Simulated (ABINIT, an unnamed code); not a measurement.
# How the form of the self-energy moves the gap of TlBr (Fm-3m)

Aim: compare treatments of exchange, screening and correlation for the gap of TlBr (Fm-3m).

Calculated with ABINIT 10.8.3; LDA and many-body steps on it, plane waves.

Most raw output is cut from this account.

## (1) The starting structure

The structure is cubic, space group Fm-3m (No. 225). The conventional cell has a = 6.684 Å, b = 6.684 Å, c = 6.684 Å, α = 90.00°, β = 90.00°, γ = 90.00°. Tl has 6 Br at 3.34 Å nearest. Br has 6 Tl at 3.34 Å nearest. Farther neighbours and most contacts between anions are not listed.

The cell and positions are those that the Materials Project relaxed with its own functionals (PBE, PBE+U or r2SCAN), kept fixed. This is not the form that TlBr usually takes at ambient conditions. Spin-orbit coupling is left out unless a step names it.

## (2) Empty states on the mesh, 4×4×4 mesh, 240 bands

This step: ABINIT 10.8.3; DFT, LDA, plane waves, norm-conserving pseudopotentials.

The sums over transitions need many empty states on a uniform mesh; this step solves for them.

Contents of run.abi:

```
acell 3*1.0 Angstrom
rprim 
  0.000000000000 3.342041763500 3.342041763500
  3.342041763500 -0.000000000000 3.342041763500
  3.342041763500 3.342041763500 0.000000000000
ntypat 2
znucl 81 35
natom 2
typat 1 2
xred 
  0.000000000000 0.000000000000 0.000000000000
  0.500000000000 0.500000000000 0.500000000000
pp_dirpath "pseudos"
pseudos "Tl.upf, Br.upf"
ecut 27
ngkpt 4 4 4
nshiftk 1
shiftk 0 0 0
kptopt 1
chksymbreak 0
irdden 1
istwfk *1
nband 240
prtvol 0
optdriver 6
gwr_task "HDIAGO"
paral_kgb 0
occopt 1
indata_prefix "in"
outdata_prefix "out"
tmpdata_prefix "tmp"
```

Launch:

```sh
$ OMP_NUM_THREADS=1 mpirun -n 4 abinit run.abi > log
```

Elapsed: 95 s, on 4 MPI ranks of Arm Neoverse N1, shared host; peak memory 2.7 GiB.

Numbers from this step:

* gap: 1.960 eV
* k of the valence top: 0.5, 0, 0
* k of the conduction bottom: 0.5, 0, 0
* least direct gap: 1.960 eV
* k points computed: 8
* lowest point of the top converged band, above the valence top: 113.2407 eV

On this mesh the gap is 1.960 eV.

The density comes from a self-consistent run that is not shown.

## (3) Screening, 4×4×4 mesh, 100 bands, screening to 141.5 eV

The RPA dielectric matrix is built and inverted for each q.

This step: RPA screening on LDA, plane waves, norm-conserving pseudopotentials.

run.abi: that of step 2 with these lines changed.

```diff
@@ -20,10 +20,11 @@
 chksymbreak 0
-irdden 1
 istwfk *1
-nband 240
-prtvol 0
-optdriver 6
-gwr_task "HDIAGO"
-paral_kgb 0
 occopt 1
+irdwfk 1
+optdriver 3
+nband 100
+ecuteps 5.2
+inclvkb 2
+awtr 1
+symchi 1
 indata_prefix "in"
```

Run time: 52 s. Hardware: 4 MPI ranks; peak memory 0.86 GiB; 3.5 min of CPU time.

Numbers from this step:

| Property | Result |
| --- | --- |
| ε∞ with local fields, on this mesh, along the program's q direction | 5.171 |
| the same without local fields | 6.274 |
| plasma frequency | 19.22 eV |
| plane waves in the screening matrix | 283 |

Local fields lower ε∞ by 18 %.

## (4) G0W0, Godby-Needs plasmon pole

The self-energy is evaluated for the states that the input lists, and the levels follow from it, in one-shot runs by the linearised quasiparticle equation.

This step: G0W0 on LDA, plane waves, norm-conserving pseudopotentials.

run.abi: that of step 3 with these lines changed.

```diff
@@ -23,8 +23,17 @@
 irdwfk 1
-optdriver 3
+optdriver 4
 nband 100
+gwcalctyp 0
+ecutsigx 27
+symsigma 1
+nkptgw 2
+kptgw 
+  0.5000000000 0.0000000000 0.0000000000
+  0.0000000000 0.0000000000 0.0000000000
+bdgw 
+  8 13
+  8 13
 ecuteps 5.2
-inclvkb 2
-awtr 1
-symchi 1
+irdscr 1
+ppmodel 1
 indata_prefix "in"
```

Wall time 26 s (4 MPI ranks); peak memory 0.93 GiB.

This step gave:

| Quantity | Value |
| --- | --- |
| G0W0 gap on the points computed | 3.291 eV |
| starting gap on the mesh | 1.960 eV |
| k of the valence top | 0.5, 0, 0 |
| k of the conduction bottom | 0.5, 0, 0 |
| Z at the valence top | 0.792 |
| Z at the conduction bottom | 0.824 |
| least direct G0W0 gap on the computed points | 3.291 eV |

The gap on the mesh goes from 1.96 eV to 3.29 eV, a correction of +1.33 eV.

## (5) G0W0, von der Linden-Horsch plasmon pole

run.abi: that of step 4 with these lines changed.

```diff
@@ -37,3 +37,3 @@
 irdscr 1
-ppmodel 1
+ppmodel 3
 indata_prefix "in"
```

The job ended after 12 s (4 MPI ranks; peak memory 0.87 GiB; 49 s of CPU time).

Numbers from this step:

```yaml
g0w0_gap_on_the_points_computed: 3.343 eV
starting_gap_on_the_mesh: 1.960 eV
k_of_the_valence_top: 0.5, 0, 0
k_of_the_conduction_bottom: 0.5, 0, 0
z_at_the_valence_top: 0.854
z_at_the_conduction_bottom: 0.883
least_direct_g0w0_gap_on_the_computed_points: 3.343 eV
```

Against G0W0 in ABINIT (4×4×4 mesh, 100 bands, screening to 141.5 eV, Godby-Needs plasmon pole), the gap moves by +0.052 eV.

## (6) G0W0, Hybertsen-Louie plasmon pole

run.abi: that of step 5 with these lines changed.

```diff
@@ -37,3 +37,3 @@
 irdscr 1
-ppmodel 3
+ppmodel 2
 indata_prefix "in"
```

Elapsed: 25 s, on 4 MPI ranks; peak memory 0.91 GiB.

This step gave:

```yaml
g0w0_gap_on_the_points_computed: 3.352 eV
starting_gap_on_the_mesh: 1.960 eV
k_of_the_valence_top: 0.5, 0, 0
k_of_the_conduction_bottom: 0.5, 0, 0
least_direct_g0w0_gap_on_the_computed_points: 3.352 eV
```

Against G0W0 in ABINIT (4×4×4 mesh, 100 bands, screening to 141.5 eV, Godby-Needs plasmon pole), the gap moves by +0.061 eV.

## (7) One-shot COHSEX

This step: one-shot COHSEX on LDA, plane waves, norm-conserving pseudopotentials.

run.abi: that of step 6 with these lines changed.

```diff
@@ -25,3 +25,3 @@
 nband 100
-gwcalctyp 0
+gwcalctyp 7
 ecutsigx 27
@@ -37,3 +37,2 @@
 irdscr 1
-ppmodel 2
 indata_prefix "in"
```

It took 5.3 s on 4 MPI ranks; peak memory 0.34 GiB; 21 s of CPU time.

Numbers from this step:

```yaml
quasiparticle_gap_on_the_points_computed: 4.67 eV
starting_gap_on_the_mesh: 1.960 eV
k_of_the_valence_top: 0.5, 0, 0
k_of_the_conduction_bottom: 0.5, 0, 0
least_direct_quasiparticle_gap_on_the_computed_points: 4.67 eV
```

Against G0W0 in ABINIT (4×4×4 mesh, 100 bands, screening to 141.5 eV, Godby-Needs plasmon pole), the gap moves by +1.379 eV.

## (8) One-shot Hartree-Fock

This step: one-shot Hartree-Fock on LDA, plane waves, norm-conserving pseudopotentials.

run.abi: that of step 7 with these lines changed.

```diff
@@ -24,4 +24,4 @@
 optdriver 4
-nband 100
-gwcalctyp 7
+nband 14
+gwcalctyp 5
 ecutsigx 27
@@ -35,4 +35,4 @@
   8 13
-ecuteps 5.2
-irdscr 1
+ixc_sigma 40
+fftgw 31
 indata_prefix "in"
```

Wall time 4.7 s (4 MPI ranks); peak memory 0.34 GiB; 18 s of CPU time.

Numbers from this step:

* quasiparticle gap on the points computed: 7.654 eV
* starting gap on the mesh: 1.960 eV
* k of the valence top: 0.5, 0, 0
* k of the conduction bottom: 0.5, 0, 0
* least direct quasiparticle gap on the computed points: 7.654 eV

Against G0W0 in ABINIT (4×4×4 mesh, 100 bands, screening to 141.5 eV, Godby-Needs plasmon pole), the gap moves by +4.363 eV.

## (9) Screening, 4×4×4 mesh, 100 bands, screening to 141.5 eV

This step: RPA screening on LDA, plane waves, norm-conserving pseudopotentials.

run.abi: that of step 8 with these lines changed.

```diff
@@ -23,16 +23,14 @@
 irdwfk 1
-optdriver 4
-nband 14
-gwcalctyp 5
-ecutsigx 27
-symsigma 1
-nkptgw 2
-kptgw 
-  0.5000000000 0.0000000000 0.0000000000
-  0.0000000000 0.0000000000 0.0000000000
-bdgw 
-  8 13
-  8 13
-ixc_sigma 40
-fftgw 31
+optdriver 3
+nband 100
+ecuteps 5.2
+inclvkb 2
+awtr 1
+symchi 1
+gwcalctyp 2
+nfreqre 16
+freqremax 40 eV
+nfreqim 8
+spmeth 1
+nomegasf 120
 indata_prefix "in"
```

Wall time 1.8 min (4 MPI ranks); peak memory 1.2 GiB; 7.1 min of CPU time.

This step gave:

```yaml
eps_infinity_with_local_fields_on_this_mesh_along_the_program_s_q_direction: 5.213
the_same_without_local_fields: 6.324
plasma_frequency: 19.22 eV
plane_waves_in_the_screening_matrix: 283
```

## (10) G0W0, contour deformation

This step: G0W0 on LDA, plane waves, norm-conserving pseudopotentials.

run.abi: that of step 9 with these lines changed.

```diff
@@ -23,14 +23,16 @@
 irdwfk 1
-optdriver 3
+optdriver 4
 nband 100
+gwcalctyp 2
+ecutsigx 27
+symsigma 1
+nkptgw 2
+kptgw 
+  0.5000000000 0.0000000000 0.0000000000
+  0.0000000000 0.0000000000 0.0000000000
+bdgw 
+  8 13
+  8 13
 ecuteps 5.2
-inclvkb 2
-awtr 1
-symchi 1
-gwcalctyp 2
-nfreqre 16
-freqremax 40 eV
-nfreqim 8
-spmeth 1
-nomegasf 120
+irdscr 1
 indata_prefix "in"
```

The job ended after 17 s (4 MPI ranks; peak memory 1.3 GiB; 67 s of CPU time).

Numbers from this step:

| Quantity | Value |
| --- | --- |
| G0W0 gap on the points computed | 3.338 eV |
| starting gap on the mesh | 1.960 eV |
| k of the valence top | 0.5, 0, 0 |
| k of the conduction bottom | 0.5, 0, 0 |
| least direct G0W0 gap on the computed points | 3.338 eV |

Against G0W0 in ABINIT (4×4×4 mesh, 100 bands, screening to 141.5 eV, Godby-Needs plasmon pole), the gap moves by +0.047 eV.

## (11) The runs together

Times are wall times on 4 MPI ranks of Arm Neoverse N1, shared host, good to a factor of about two. A run's time includes the screening step that it read.

| run | mesh | bands | screening cutoff (eV) | DFT gap (eV) | gap on the mesh (eV) | direct (eV) | ε∞ used | time |
| --- | --- | --- | --- | --- | --- | --- | --- | --- |
| G0W0, Godby-Needs plasmon pole | 4×4×4 | 100 | 141.5 | 1.960 | 3.291 | 3.291 | 5.17 | 78 s |
| G0W0, von der Linden-Horsch plasmon pole | 4×4×4 | 100 | 141.5 | 1.960 | 3.343 | 3.343 | 5.17 | 64 s |
| G0W0, Hybertsen-Louie plasmon pole | 4×4×4 | 100 | 141.5 | 1.960 | 3.352 | 3.352 | 5.17 | 78 s |
| one-shot COHSEX | 4×4×4 | 100 | 141.5 | 1.960 | 4.670 | 4.670 | 5.17 | 57 s |
| one-shot Hartree-Fock | 4×4×4 | - | - | 1.960 | 7.654 | 7.654 | - | 4.7 s |
| G0W0, contour deformation | 4×4×4 | 100 | 141.5 | 1.960 | 3.338 | 3.338 | 5.21 | 2.1 min |

## (12) Summary of results

| Property | Result |
| --- | --- |
| G0W0, Godby-Needs plasmon pole | 3.291 eV |
| G0W0, von der Linden-Horsch plasmon pole | 3.343 eV |
| G0W0, Hybertsen-Louie plasmon pole | 3.352 eV |
| one-shot COHSEX | 4.670 eV |
| one-shot Hartree-Fock | 7.654 eV |
| G0W0, contour deformation | 3.338 eV |
| known limits | not at the basis limit; exchange with frozen shells missing; no spin-orbit coupling |

In words: G0W0, von der Linden-Horsch plasmon pole: +0.052 eV against G0W0, Godby-Needs plasmon pole. G0W0, Hybertsen-Louie plasmon pole: +0.061 eV against G0W0, Godby-Needs plasmon pole. One-shot COHSEX: +1.379 eV against G0W0, Godby-Needs plasmon pole. One-shot Hartree-Fock: +4.363 eV against G0W0, Godby-Needs plasmon pole. G0W0, contour deformation: +0.047 eV against G0W0, Godby-Needs plasmon pole. Bare exchange alone opens the gap to 7.65 eV; against G0W0, correlation takes back 4.36 eV. Static COHSEX lies above G0W0: it lacks the factor Z and overstates the Coulomb hole of the filled states. Bands and cutoff are finite, so the gap is not at the basis limit. The miss can reach some tenths of an eV and take either sign; the mesh is an error of its own. In the G0W0 runs levels were corrected at 2 k points alone, so a gap called «on the mesh» is the least over those, and an edge elsewhere would be missed. Where an edge is built on 6p states of lead, bismuth or thallium, scalar-relativistic gaps usually stand too wide, by a few tenths to over one eV. The norm-conserving file of at least one element keeps a d shell over frozen s and p shells of the same row. Exchange with those shells is missing from the self-energy, an error of 0.3 to 0.9 eV in cases checked, whose sign depends on which edge lies on those atoms. The many-body steps are scalar-relativistic: spin-orbit coupling is not in them.

[Paths, hosts, dates, memory and timing lines, banners, echoed tables and standing remarks are left out of the program output.]

[Logs are printed without paths, hosts, clocks, repeated set-up lines and the standing remarks that a program may print on its own settings, such as how far it seeks lower states.]

[Runs of the session that timed out or met a known fault of the program may be left out.]

[Hosts, paths, dates, database ids (printed as entryN), source tags and the programs' standing remarks are cut or masked in the printed files.]

[G0W0 gaps are taken among the corrected bands and points alone; a level outside them can change the order at an edge.]

[Where the unnamed code stands beside ABINIT at settings called matched, ABINIT's density can come from a denser mesh and the files from another edition; pairs whose starting gaps differed by over 0.03 eV were left out, so agreement reads better than it is.]
